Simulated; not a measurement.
## H_O (0) in a 96-atom cell of TiO2 (Pbcn)

How does the lattice of TiO2 (Pbcn) respond to H_O at charge 0, and which states lie at the filling edge? The model is a cell of 96 host atoms with 1 O taken out and 1 H put in.

Method: plane-wave PAW DFT, r2SCAN; relaxation and single points of a defect supercell.

## Step 1: Set-up

The cell holds 96 atoms: 32 Ti, 63 O and 1 H. Its edges and angles: a = 9.092 Å, b = 11.028 Å, c = 9.789 Å, α = 90.0°, β = 90.0°, γ = 90.0°. It derives from TiO2 (space group Pbcn). Nearest the centre at fractional (0.386, 0.559, 0.540): H47 at 0.00 Å, Ti39 at 1.87 Å, Ti76 at 1.95 Å, Ti62 at 2.10 Å, O54 at 2.58 Å, O94 at 2.66 Å, O17 at 2.76 Å, O41 at 2.76 Å.

Known beforehand: the electronic dielectric constant, (8.12, 6.56, 7.66), and the static one, (96.87, 32.60, 88.33), computed on the host (DFPT, PBEsol, on the r2SCAN cell), and a cell off the functional's own equilibrium shifts the ionic part.

The cell's shortest repeat is 9.1 Å.

Spin is on, and the cell's moment is fixed at 1 μB.

## Step 2: Relaxation, r2SCAN

Each atom starts 0.05 Å or so off its site in a random direction. Forces are taken at one point at (¼, ¼, ¼). The electron count is odd, so at least one spin is unpaired; this run locks the moment at 1 μB.

q0_M1.relax/input.yaml

```yaml
crystal:
  lattice:
    - [9.09219236, 0.0, 0.0]
    - [0.0, 11.02767219, 0.0]
    - [0.0, 0.0, 9.78926936]
  atoms:
    - { symbol: Ti, position: [0.25, 0.33790918, 0.375] }
    - { symbol: Ti, position: [0.0, 0.41209082, 0.125] }
[... 3 atom lines left out ...]
    - { symbol: O, position: [0.11443544, 0.44091944, 0.45958336] }
    - { symbol: O, position: [0.38556456, 0.44091944, 0.29041664] }
[... 1 atom line left out ...]
    - { symbol: O, position: [0.36443544, 0.19091944, 0.29041664] }
[... 2 atom lines left out ...]
    - { symbol: O, position: [0.13556456, 0.19091944, 0.45958336] }
    - { symbol: Ti, position: [0.25, 0.33790918, 0.875] }
    - { symbol: Ti, position: [0.0, 0.41209082, 0.625] }
    - { symbol: Ti, position: [0.25, 0.16209082, 0.625] }
[... 1 atom line left out ...]
    - { symbol: O, position: [0.36443544, 0.30908056, 0.54041664] }
[... 1 atom line left out ...]
    - { symbol: O, position: [0.38556456, 0.44091944, 0.79041664] }
    - { symbol: O, position: [0.13556456, 0.30908056, 0.70958336] }
    - { symbol: O, position: [0.36443544, 0.19091944, 0.79041664] }
[... 3 atom lines left out ...]
    - { symbol: Ti, position: [0.25, 0.83790918, 0.375] }
[... 1 atom line left out ...]
    - { symbol: Ti, position: [0.25, 0.66209082, 0.125] }
    - { symbol: Ti, position: [0.0, 0.58790918, 0.375] }
[... 4 atom lines left out ...]
    - { symbol: O, position: [0.36443544, 0.69091944, 0.29041664] }
    - { symbol: O, position: [0.11443544, 0.55908056, 0.20958336] }
[... 1 atom line left out ...]
    - { symbol: O, position: [0.13556456, 0.69091944, 0.45958336] }
    - { symbol: Ti, position: [0.25, 0.83790918, 0.875] }
[... 1 atom line left out ...]
    - { symbol: Ti, position: [0.25, 0.66209082, 0.625] }
    - { symbol: Ti, position: [0.0, 0.58790918, 0.875] }
    - { symbol: O, position: [0.36443544, 0.80908056, 0.54041664] }
[... 2 atom lines left out ...]
    - { symbol: O, position: [0.13556456, 0.80908056, 0.70958336] }
    - { symbol: O, position: [0.36443544, 0.69091944, 0.79041664] }
    - { symbol: O, position: [0.11443544, 0.55908056, 0.70958336] }
    - { symbol: H, position: [0.38556456, 0.55908056, 0.54041664] }
[... 1 atom line left out ...]
    - { symbol: Ti, position: [0.75, 0.33790918, 0.375] }
    - { symbol: Ti, position: [0.5, 0.41209082, 0.125] }
[... 3 atom lines left out ...]
    - { symbol: O, position: [0.61443544, 0.44091944, 0.45958336] }
[... 1 atom line left out ...]
    - { symbol: O, position: [0.63556456, 0.30908056, 0.20958336] }
[... 3 atom lines left out ...]
    - { symbol: O, position: [0.63556456, 0.19091944, 0.45958336] }
[... 1 atom line left out ...]
    - { symbol: Ti, position: [0.5, 0.41209082, 0.625] }
[... 3 atom lines left out ...]
    - { symbol: O, position: [0.61443544, 0.44091944, 0.95958336] }
[... 1 atom line left out ...]
    - { symbol: O, position: [0.63556456, 0.30908056, 0.70958336] }
[... 4 atom lines left out ...]
    - { symbol: Ti, position: [0.75, 0.83790918, 0.375] }
[... 2 atom lines left out ...]
    - { symbol: Ti, position: [0.5, 0.58790918, 0.375] }
[... 1 atom line left out ...]
    - { symbol: O, position: [0.61443544, 0.94091944, 0.45958336] }
[... 3 atom lines left out ...]
    - { symbol: O, position: [0.61443544, 0.55908056, 0.20958336] }
[... 1 atom line left out ...]
    - { symbol: O, position: [0.63556456, 0.69091944, 0.45958336] }
[... 1 atom line left out ...]
    - { symbol: Ti, position: [0.5, 0.91209082, 0.625] }
    - { symbol: Ti, position: [0.75, 0.66209082, 0.625] }
    - { symbol: Ti, position: [0.5, 0.58790918, 0.875] }
[... 3 atom lines left out ...]
    - { symbol: O, position: [0.63556456, 0.80908056, 0.70958336] }
[... 1 atom line left out ...]
    - { symbol: O, position: [0.61443544, 0.55908056, 0.70958336] }
    - { symbol: O, position: [0.88556456, 0.55908056, 0.54041664] }
    - { symbol: O, position: [0.63556456, 0.69091944, 0.95958336] }
  host:
    repeats: [2, 2, 2]
    atoms:
      - { symbol: Ti, position: [0.5, 0.67581836, 0.75] }
      - { symbol: Ti, position: [0.0, 0.82418164, 0.25] }
      # ... 10 more atoms of the perfect host
basis:
  ecutwfc: 500
  xc_grid: 2
hamiltonian:
  xc: r2scan
  pseudopotentials: { kind: paw, paw: { folder: soft_1 } }
kpoints:
  mp_grid: { grid: [1, 1, 1], shift: [0.25, 0.25, 0.25] }
magnetization:
  spin_polarized: true
  initial_magnetization: 1
  spin_locking: { lock_magnetization: hard }
scf:
  occupations: { method: fixed }
  max_iter: 80
output:
  forces: true
  charged_corrections:
    epsilon: [8.12, 6.56, 7.66]
    static_epsilon: [96.87, 32.6, 88.33]
    defect_position: [0.385565, 0.559081, 0.540417]
relax:
  f_tol: 0.02
  max_steps: 80
  random_displacement: { amplitude: 0.05, seed: 6198 }
checkpoint:
  write: "../q0_M1.relax.run"
  compress: false
  write_wavefunctions: true
  write_every: 100000
```

Started as:

```sh
$ dft run input.yaml --threads 4 --pin off --max-ram 15073MiB --backend cpu --events-out ev --progress --plain --runs-dir out
```

Numbers of over 12 decimals in the logs are rounded to 6 here.

Log:

```text
[... repeated set-up lines and file paths are left out, and long positions are rounded to six places ...]
Warning: This run holds its total moment fixed (magnetization.spin_locking.lock_magnetization: hard) and mixes its density by anderson or broyden (scf.mixing.algorithm, typed or taken by auto). [...]
Engine: dft, aarch64-unknown-linux-gnu
Pseudopotentials: kind: paw
Pseudopotential: Ti, paw, valence charge 12, recommended cutoff 500 eV (meta_gga), soft_1/Ti.paw
Pseudopotential: O, paw, valence charge 6, recommended cutoff 500 eV (meta_gga), soft_1/O.paw
Pseudopotential: H, paw, valence charge 1, recommended cutoff 500 eV (meta_gga), soft_1/H.paw
Functional definition: r2SCAN
  parameter k0 = 0.174
  parameter k1 = 0.065
  parameter a1 = 4.9479
  exchange = r2scan_x(k0 = k0, k1 = k1, a1 = a1)
  correlation = r2scan_c
Crystal: 96 atoms, lattice volume = 981.528 Å³
Basis set: ecut = 500 eV, 24899 PW (Γ), exchange–correlation on 144×162×144 points (8 copies of the dense FFT grid, shifted against one another)
Bands: 478, of which v1, the nominal top of the filled ones, is band 382 counted from 1 (381 counted from 0)
Symmetry: 1 space group operations
k-points: 1
Non-local potential: Ti, projectors of the file, l = 0: 3, l = 1: 2, l = 2: 3, l = 3: 1
Non-local potential: O, projectors of the file, l = 0: 2, l = 1: 2, l = 2: 1
Non-local potential: H, projectors of the file, l = 0: 2, l = 1: 1
PAW form: soft (Blöchl's): semilocal exchange-correlation on the pseudo side does not see the compensation charge
PAW frozen core: Ti, regenerated for the run's functional (the file was generated under x = pbe(κ = 0.804, μ = 0.219515), c = pbe(β = 0.066725))
PAW frozen core: O, regenerated for the run's functional (the file was generated under x = pbe(κ = 0.804, μ = 0.219515), c = pbe(β = 0.066725))
PAW one-centre angular grid: Ti, 590 points (default); XC on 160 Gauss nodes
PAW one-centre angular grid: O, 302 points (default); XC on 160 Gauss nodes
PAW one-centre angular grid: H, 302 points (default); XC on 160 Gauss nodes
Initial density: superposition of atomic densities (chi_scale 0.1, normalization cell, long waves kept (reshape's long-wave potential 0.27 eV rms))
Starting moments: Σ|m| = 1 μB on 96 of 96 sites
Initial wavefunctions: pseudopotential atomic-orbital guess
Functional: x = r2scan, c = r2scan; τ floored in thin density (d = 2e-4 eV/Å³)
SCF iter   1: F=—  HF=-116122.708337 eV  |F-HF|=—  |Δ(HF+E_count)|=         —  Δρ=4.01e-2 (↑4.01e-2 ↓4.00e-2)  dr2=6.53e1  dr2_τ=2.65e0  dr2_m=2.01e-1  M=1.000 μB ∫|m|=1.074 μB  β_m=1.20  ethr=3.10e-3  ⟨swp⟩=4.0  Hψ=2596  notcnv=0  defer=176
preconditioner: auto → Resta (q_TF=auto, 2.616 Å⁻¹)  ε∞=7.2  [insulator: Δε(μ)=0.137 eV  Ē_g=10.757 eV  n_scr=286 (ndim 8)  ℏωp=26.7 eV  f_vac=0.000  ε∞_Penn≈7.2]
spin=Collinear: Resta preconditioning applied to the charge; magnetization (m = ρ↑ − ρ↓) channel mixes plain (no charge-response kernel on spin).
SCF iter   2: F=—  HF=-116121.867818 eV  |F-HF|=—  |Δ(HF+E_count)|=   8.41e-1  Δρ=2.26e-2 (↑2.24e-2 ↓2.26e-2)  dr2=1.85e1  dr2_τ=2.89e-1  dr2_m=4.71e-3  M=1.000 μB ∫|m|=1.125 μB  β_m=1.20  ethr=3.10e-3  ⟨swp⟩=2.0  Hψ=1538  notcnv=0  defer=182  κ⁻¹=1.0e0(r=1)
SCF iter   3: F=—  HF=-116124.046473 eV  |F-HF|=—  |Δ(HF+E_count)|=    2.18e0  Δρ=1.49e-2 (↑1.49e-2 ↓1.48e-2)  dr2=6.60e0  dr2_τ=9.32e-2  dr2_m=1.80e-3  M=1.000 μB ∫|m|=1.232 μB  β_m=1.20  ethr=2.43e-3  ⟨swp⟩=3.0  Hψ=2030  notcnv=0  defer=182  κ⁻¹=6.4e-2(r=2)
SCF iter   4: F=—  HF=-116124.845573 eV  |F-HF|=—  |Δ(HF+E_count)|=   7.99e-1  Δρ=7.26e-3 (↑7.13e-3 ↓7.26e-3)  dr2=1.54e0  dr2_τ=2.33e-2  dr2_m=2.80e-3  M=1.000 μB ∫|m|=1.216 μB  β_m=1.20  ethr=8.64e-4  ⟨swp⟩=3.5  Hψ=1379  notcnv=0  defer=180  κ⁻¹=2.1e-2(r=3)
SCF iter   5: F=—  HF=-116124.987509 eV  |F-HF|=—  |Δ(HF+E_count)|=   1.42e-1  Δρ=2.67e-3 (↑2.67e-3 ↓2.54e-3)  dr2=1.90e-1  dr2_τ=3.88e-3  dr2_m=1.33e-3  M=1.000 μB ∫|m|=1.256 μB  β_m=1.20  ethr=2.02e-4  ⟨swp⟩=2.0  Hψ=1581  notcnv=0  defer=170  κ⁻¹=2.3e-3(r=4)
SCF iter   6: F=—  HF=-116125.028723 eV  |F-HF|=—  |Δ(HF+E_count)|=   4.12e-2  Δρ=1.56e-3 (↑1.56e-3 ↓1.41e-3)  dr2=6.06e-2  dr2_τ=1.36e-3  dr2_m=2.56e-3  M=1.000 μB ∫|m|=1.250 μB  β_m=1.20  ethr=2.49e-5  ⟨swp⟩=3.0  Hψ=1514  notcnv=0  defer=189  κ⁻¹=9.4e-4(r=5)
SCF iter   7: F=—  HF=-116125.037627 eV  |F-HF|=—  |Δ(HF+E_count)|=   8.90e-3  Δρ=1.12e-3 (↑1.12e-3 ↓1.04e-3)  dr2=3.58e-2  dr2_τ=6.53e-4  dr2_m=3.05e-4  M=1.000 μB ∫|m|=1.257 μB  β_m=1.20  ethr=7.94e-6  ⟨swp⟩=2.5  Hψ=1510  notcnv=0  defer=189  κ⁻¹=2.4e-4(r=6)
SCF iter   8: F=—  HF=-116125.046717 eV  |F-HF|=—  |Δ(HF+E_count)|=   9.09e-3  Δρ=8.09e-4 (↑8.09e-4 ↓5.18e-4)  dr2=1.32e-2  dr2_τ=2.95e-4  dr2_m=1.21e-3  M=1.000 μB ∫|m|=1.260 μB  β_m=1.20  ethr=4.69e-6  ⟨swp⟩=3.0  Hψ=1517  notcnv=0  defer=189  κ⁻¹=1.0e-4(r=7)
SCF iter   9: F=—  HF=-116125.048224 eV  |F-HF|=—  |Δ(HF+E_count)|=   1.51e-3  Δρ=5.04e-4 (↑5.04e-4 ↓3.67e-4)  dr2=6.19e-3  dr2_τ=1.00e-4  dr2_m=2.36e-4  M=1.000 μB ∫|m|=1.264 μB  β_m=1.20  ethr=1.74e-6  ⟨swp⟩=2.0  Hψ=1512  notcnv=0  defer=189  κ⁻¹=3.9e-5(r=8)
SCF iter  10: F=—  HF=-116125.050419 eV  |F-HF|=—  |Δ(HF+E_count)|=   2.19e-3  Δρ=3.07e-4 (↑3.07e-4 ↓1.96e-4)  dr2=1.90e-3  dr2_τ=3.77e-5  dr2_m=1.48e-4  M=1.000 μB ∫|m|=1.266 μB  β_m=1.20  ethr=8.12e-7  ⟨swp⟩=2.0  Hψ=1667  notcnv=0  defer=189  κ⁻¹=3.3e-5(r=8)
SCF iter  11: F=—  HF=-116125.050558 eV  |F-HF|=—  |Δ(HF+E_count)|=   1.39e-4  Δρ=1.26e-4 (↑1.26e-4 ↓1.07e-4)  dr2=3.36e-4  dr2_τ=7.95e-6  dr2_m=8.70e-6  M=1.000 μB ∫|m|=1.266 μB  β_m=1.20  ethr=2.49e-7  ⟨swp⟩=2.0  Hψ=1507  notcnv=0  defer=189  κ⁻¹=3.3e-5(r=8)
SCF iter  12: F=—  HF=-116125.050640 eV  |F-HF|=—  |Δ(HF+E_count)|=   8.27e-5  Δρ=6.80e-5 (↑6.80e-5 ↓6.35e-5)  dr2=9.72e-5  dr2_τ=2.63e-6  dr2_m=2.41e-6  M=1.000 μB ∫|m|=1.265 μB  β_m=1.20  ethr=4.40e-8  ⟨swp⟩=2.0  Hψ=1502  notcnv=0  defer=189  κ⁻¹=6.0e-5(r=8)
SCF iter  13: F=—  HF=-116125.050685 eV  |F-HF|=—  |Δ(HF+E_count)|=   4.44e-5  Δρ=3.46e-5 (↑3.46e-5 ↓3.18e-5)  dr2=2.53e-5  dr2_τ=6.35e-7  dr2_m=5.32e-7  M=1.000 μB ∫|m|=1.265 μB  β_m=1.20  ethr=1.27e-8  ⟨swp⟩=2.0  Hψ=1516  notcnv=0  defer=189  κ⁻¹=8.3e-5(r=8)
SCF iter  14: F=-116125.050695 eV  HF=-116125.050694 eV  |F-HF|=1.15e-6  |Δ(HF+E_count)|=   8.95e-6  Δρ=1.76e-5 (↑1.73e-5 ↓1.76e-5)  dr2=6.89e-6  dr2_τ=1.43e-7  dr2_m=5.53e-8  M=1.000 μB ∫|m|=1.264 μB  ethr=1.31e-9  ⟨swp⟩=3.5  Hψ=2462  notcnv=0
SCF 1 converged in 14 iterations: F = -116125.050695 eV  dr2 = 6.89e-6
  greatest PAW one-centre occupation: 1.000 electrons in one spin orbital (limit 2), on the Ti atom at site 38 (counted from 0), in its partial waves of l = 1
[...]
SCF iter   3: F=—  HF=-116127.021419 eV  |F-HF|=—  |Δ(HF+E_count)|=   2.95e-5  Δρ=4.44e-5 (↑3.70e-5 ↓4.44e-5)  dr2=5.36e-5  dr2_τ=6.36e-7  dr2_m=1.06e-6  M=1.000 μB ∫|m|=1.308 μB  β_m=1.20  ethr=2.67e-8  ⟨swp⟩=2.0  Hψ=1504  notcnv=0  defer=152  κ⁻¹=3.1e-1(r=2)
SCF iter   4: F=—  HF=-116127.023211 eV  |F-HF|=—  |Δ(HF+E_count)|=   1.79e-3  Δρ=3.53e-5 (↑3.53e-5 ↓2.49e-5)  dr2=3.16e-5  dr2_τ=4.89e-7  dr2_m=1.75e-6  M=1.000 μB ∫|m|=1.308 μB  β_m=1.20  ethr=7.02e-9  ⟨swp⟩=2.5  Hψ=1508  notcnv=0  defer=152  κ⁻¹=2.1e-2(r=3)
SCF iter   5: F=—  HF=-116127.023211 eV  |F-HF|=—  |Δ(HF+E_count)|=   6.14e-7  Δρ=2.69e-5 (↑2.69e-5 ↓1.75e-5)  dr2=1.52e-5  dr2_τ=2.12e-7  dr2_m=8.91e-7  M=1.000 μB ∫|m|=1.308 μB  β_m=1.20  ethr=4.14e-9  ⟨swp⟩=2.5  Hψ=1508  notcnv=0  defer=152  κ⁻¹=9.5e-3(r=4)
SCF iter   6: F=—  HF=-116127.023213 eV  |F-HF|=—  |Δ(HF+E_count)|=   1.38e-6  Δρ=1.30e-5 (↑1.30e-5 ↓6.55e-6)  dr2=3.82e-6  dr2_τ=4.77e-8  dr2_m=2.60e-7  M=1.000 μB ∫|m|=1.308 μB  β_m=1.20  ethr=1.99e-9  ⟨swp⟩=2.5  Hψ=1508  notcnv=0  defer=152  κ⁻¹=9.7e-4(r=5)
SCF iter   7: F=—  HF=-116127.023213 eV  |F-HF|=—  |Δ(HF+E_count)|=   5.22e-8  Δρ=4.50e-6 (↑4.50e-6 ↓3.46e-6)  dr2=5.24e-7  dr2_τ=1.01e-8  dr2_m=3.32e-8  M=1.000 μB ∫|m|=1.308 μB  β_m=1.20  ethr=5.01e-10  ⟨swp⟩=2.0  Hψ=1507  notcnv=0  defer=152  κ⁻¹=4.8e-4(r=6)
SCF iter   8: F=—  HF=-116127.023213 eV  |F-HF|=—  |Δ(HF+E_count)|=   5.62e-8  Δρ=2.76e-6 (↑2.76e-6 ↓2.65e-6)  dr2=1.97e-7  dr2_τ=3.49e-9  dr2_m=1.22e-9  M=1.000 μB ∫|m|=1.308 μB  β_m=1.20  ethr=6.86e-11  ⟨swp⟩=2.5  Hψ=1508  notcnv=0  defer=152  κ⁻¹=1.4e-4(r=7)
SCF iter   9: F=—  HF=-116127.023213 eV  |F-HF|=—  |Δ(HF+E_count)|=   3.36e-8  Δρ=1.65e-6 (↑1.65e-6 ↓1.35e-6)  dr2=5.21e-8  dr2_τ=1.13e-9  dr2_m=1.89e-9  M=1.000 μB ∫|m|=1.308 μB  β_m=1.20  ethr=1.31e-11  ⟨swp⟩=4.5  Hψ=2435  notcnv=0  κ⁻¹=4.0e-5(r=8)
SCF iter  10: F=-116127.023213 eV  HF=-116127.023213 eV  |F-HF|=1.31e-10  |Δ(HF+E_count)|=   1.45e-8  Δρ=7.96e-7 (↑7.96e-7 ↓6.87e-7)  dr2=1.65e-8  dr2_τ=3.05e-10  dr2_m=4.76e-10  M=1.000 μB ∫|m|=1.308 μB  ethr=6.83e-12  ⟨swp⟩=3.5  Hψ=2333  notcnv=0
SCF 9 converged in 10 iterations: F = -116127.023213 eV  dr2 = 1.65e-8
relax step   9: F+E_penalty+E_count = -116127.02321269 eV  Δ(F+E_penalty+E_count) = -1.967e-4 eV  max|allowed force component| = 1.462e-2 eV/Å  Δτ_max = 0.0023 Å  (10 SCF iters, accepted)
NSCF: frozen V_eff on 1 k-points
the band table was solved once a step of the walk had ended and its energy, with any forces and stress, was formed, with the checks that follow a solve (3530 applications of the Hamiltonian). They found nothing against the state; [...]
iter 1 solved again at ethr=2.18e-12 eV; its pass at ethr=3.10e-3 eV (dr2=1.67e-8 eV) is discarded
SCF iter   1: F=—  HF=-116127.023213 eV  |F-HF|=—  |Δ(HF+E_count)|=         —  Δρ=7.96e-7 (↑7.96e-7 ↓6.87e-7)  dr2=1.65e-8  dr2_τ=3.06e-10  dr2_m=4.74e-10  M=1.000 μB ∫|m|=1.308 μB  β_m=1.20  ethr=2.18e-12  ⟨swp⟩=2.0  Hψ=3374  notcnv=0
SCF iter   2: F=-116127.023213 eV  HF=-116127.023213 eV  |F-HF|=1.83e-9  |Δ(HF+E_count)|=   2.60e-9  Δρ=5.19e-7 (↑5.19e-7 ↓5.17e-7)  dr2=7.99e-9  dr2_τ=1.27e-10  dr2_m=6.48e-11  M=1.000 μB ∫|m|=1.308 μB  ethr=2.17e-12  ⟨swp⟩=2.0  Hψ=1676  notcnv=0
SCF 10 converged in 2 iterations: F = -116127.023213 eV  dr2 = 7.99e-9
NSCF: frozen V_eff on 1 k-points
the band table was solved once a step of the walk had ended and its energy, with any forces and stress, was formed, with the checks that follow a solve (2613 applications of the Hamiltonian). They found nothing against the state; [...]
SCF converged after 2 iterations
Stability not checked: this state was not tested for a lower state beside it, because the mixer in use, unlike msr1, does not test its closes by its own steps (another_mixer; see scf.mixing.algorithm and scf.lower_state_search)
Magnetization: 1.0000 μB (382.0000 up, 381.0000 down)
Absolute magnetization: 1.3059 μB (∫|ρ↑−ρ↓|, with the PAW one-centre terms)
Spin contamination: 0.0044 ħ² per cell (⟨S²⟩ above its minimum at these occupations)
Per-site moments (μB) at R_I (Å): [(0.012762, 0.769963), (0.00959703, 0.766138), (0.00360653, 0.770489), [... 93 left out ...]
Free energy (F): -116127.023213 eV
Harris-Foulkes:  -116127.023213 eV  (|F-HF|=1.83e-9)
Internal energy: -116127.023213 eV  (E = F + TS)
E sigma→0 (E₀):  -116127.023213 eV
Fermi energy:    11.492876 (↑ 11.492876, ↓ 8.384426) eV
--- Per-component energies (eV) ---
  E_band       = -6877.572808
  E_kinetic    = 19645.738702
  E_local      = -49661.583650  (includes V_loc(G=0)·N_el)
  E_nonlocal   = 5043.158641
  E_hartree    = 18722.033691
  E_xc         = -8126.831000
  E_vxc        = -11676.347449  (∫ρ·V_xc dr)
  E_paw        = -43908.178848  (= ΣΔE_a)
  E_vpaw       = -8419.120371  (= ΣTr[D̂ρ^β])
  E_aug_tail   = 0.016284  (compensation charges beyond the density's cutoff)
  E_vtau       = 746.497805  (kinetic-family band-sum trace: ∫τ·v_τ [+ j·A + Jᵃ·Aᵃ] dr)
  E_ewald      = -57831.254137
  E_core_change = -10.122895  (= ΣΔE_core)
  E_smearing   = -0.000000  (= −TS)
  E_closure    = 0.000000  (closes the sum)
  Σ components = -116127.023213   (vs F -116127.023213, Δ=0.00e0)
--- Forces (eV/Å), atoms counted from 1 ---
  atom   1  Ti    -0.00430875    -0.00129472    -0.00106768
  atom   2  Ti     0.00114868    -0.00395845    -0.00539553
  [... 4 atoms left out ...]
  atom   7  O      0.00234676     0.00176254    -0.00204908
  [... 9 atoms left out ...]
  atom  17  O      0.00230519     0.00014598     0.00092314
  [... 1 atom left out ...]
  atom  19  O      0.00096385     0.00031723    -0.00212763
  [... 19 atoms left out ...]
  atom  39  Ti    -0.00405838     0.00756622    -0.00351799
  [... 1 atom left out ...]
  atom  41  O     -0.00155260    -0.00041881    -0.00173154
  [... 5 atoms left out ...]
  atom  47  H      0.00191108    -0.00327794     0.00171186
  [... 6 atoms left out ...]
  atom  54  O     -0.00497160     0.00618479    -0.00009847
  [... 7 atoms left out ...]
  atom  62  Ti     0.00144622     0.00159931     0.00168049
  [... 13 atoms left out ...]
  atom  76  Ti     0.00425701    -0.00108724    -0.01458623
  [... 17 atoms left out ...]
  atom  94  O      0.00015454     0.00050227     0.00214400
  [... 2 atoms left out ...]
  max |Σ_I F_I| component: 1.40e-3 eV/Å
--- Band table (eV) ---
  k-point 0 ↑: bands = ["-50.0624", "-50.0607", "-50.0581", "-50.0522", [... 470 left out ...] "13.5110", "13.5900", "13.6064", "13.9937"]
  k-point 0 ↓: bands = ["-50.0565", "-50.0428", "-50.0410", "-50.0394", [... 470 left out ...] "13.5603", "13.6323", "13.6436", "14.0774"]
--- Relaxed structure (9 steps of the walk, 9 accepted, 0 SCFs on fresh bases) ---
  F+E_penalty+E_count = -116127.02321269 eV   max|allowed force component| = 1.462e-2 eV/Å
  atoms:
    - { symbol: Ti, position: [0.251012, 0.338340, 0.376472] }
    - { symbol: Ti, position: [0.001520, 0.412534, 0.126673] }
    [... 4 atoms left out ...]
    - { symbol: O, position: [0.384340, 0.442447, 0.291217] }
    [... 9 atoms left out ...]
    - { symbol: O, position: [0.364060, 0.311844, 0.540958] }
    [... 1 atom left out ...]
    - { symbol: O, position: [0.383683, 0.442300, 0.787538] }
    [... 19 atoms left out ...]
    - { symbol: Ti, position: [0.237673, 0.674040, 0.632006] }
    [... 1 atom left out ...]
    - { symbol: O, position: [0.365251, 0.807840, 0.539580] }
    [... 5 atoms left out ...]
    - { symbol: H, position: [0.386065, 0.561490, 0.540322] }
    [... 6 atoms left out ...]
    - { symbol: O, position: [0.612032, 0.441495, 0.460224] }
    [... 7 atoms left out ...]
    - { symbol: Ti, position: [0.504866, 0.409476, 0.628939] }
    [... 13 atoms left out ...]
    - { symbol: Ti, position: [0.505333, 0.584760, 0.370699] }
    [... 17 atoms left out ...]
    - { symbol: O, position: [0.610212, 0.558319, 0.706089] }
    [... 2 atoms left out ...]
```

It took 18 min on 4 threads of Arm Neoverse V2, shared host; peak memory 6.8 GiB.

[end of part 1 of 2]

[Logs are printed without paths, hosts, clocks, repeated set-up lines and the standing remarks that a program may print on its own settings, such as how far it seeks lower states.]

[Hosts, paths, dates, database ids (printed as entryN), source tags and the programs' standing remarks are cut or masked in the printed files.]

[A defect's name tells the site on which it was built; relaxed atoms can leave that site.]

[For some hosts the program warned that the k-mesh of the response run may be too coarse for force constants and the static dielectric constant; such warnings are not shown here.]
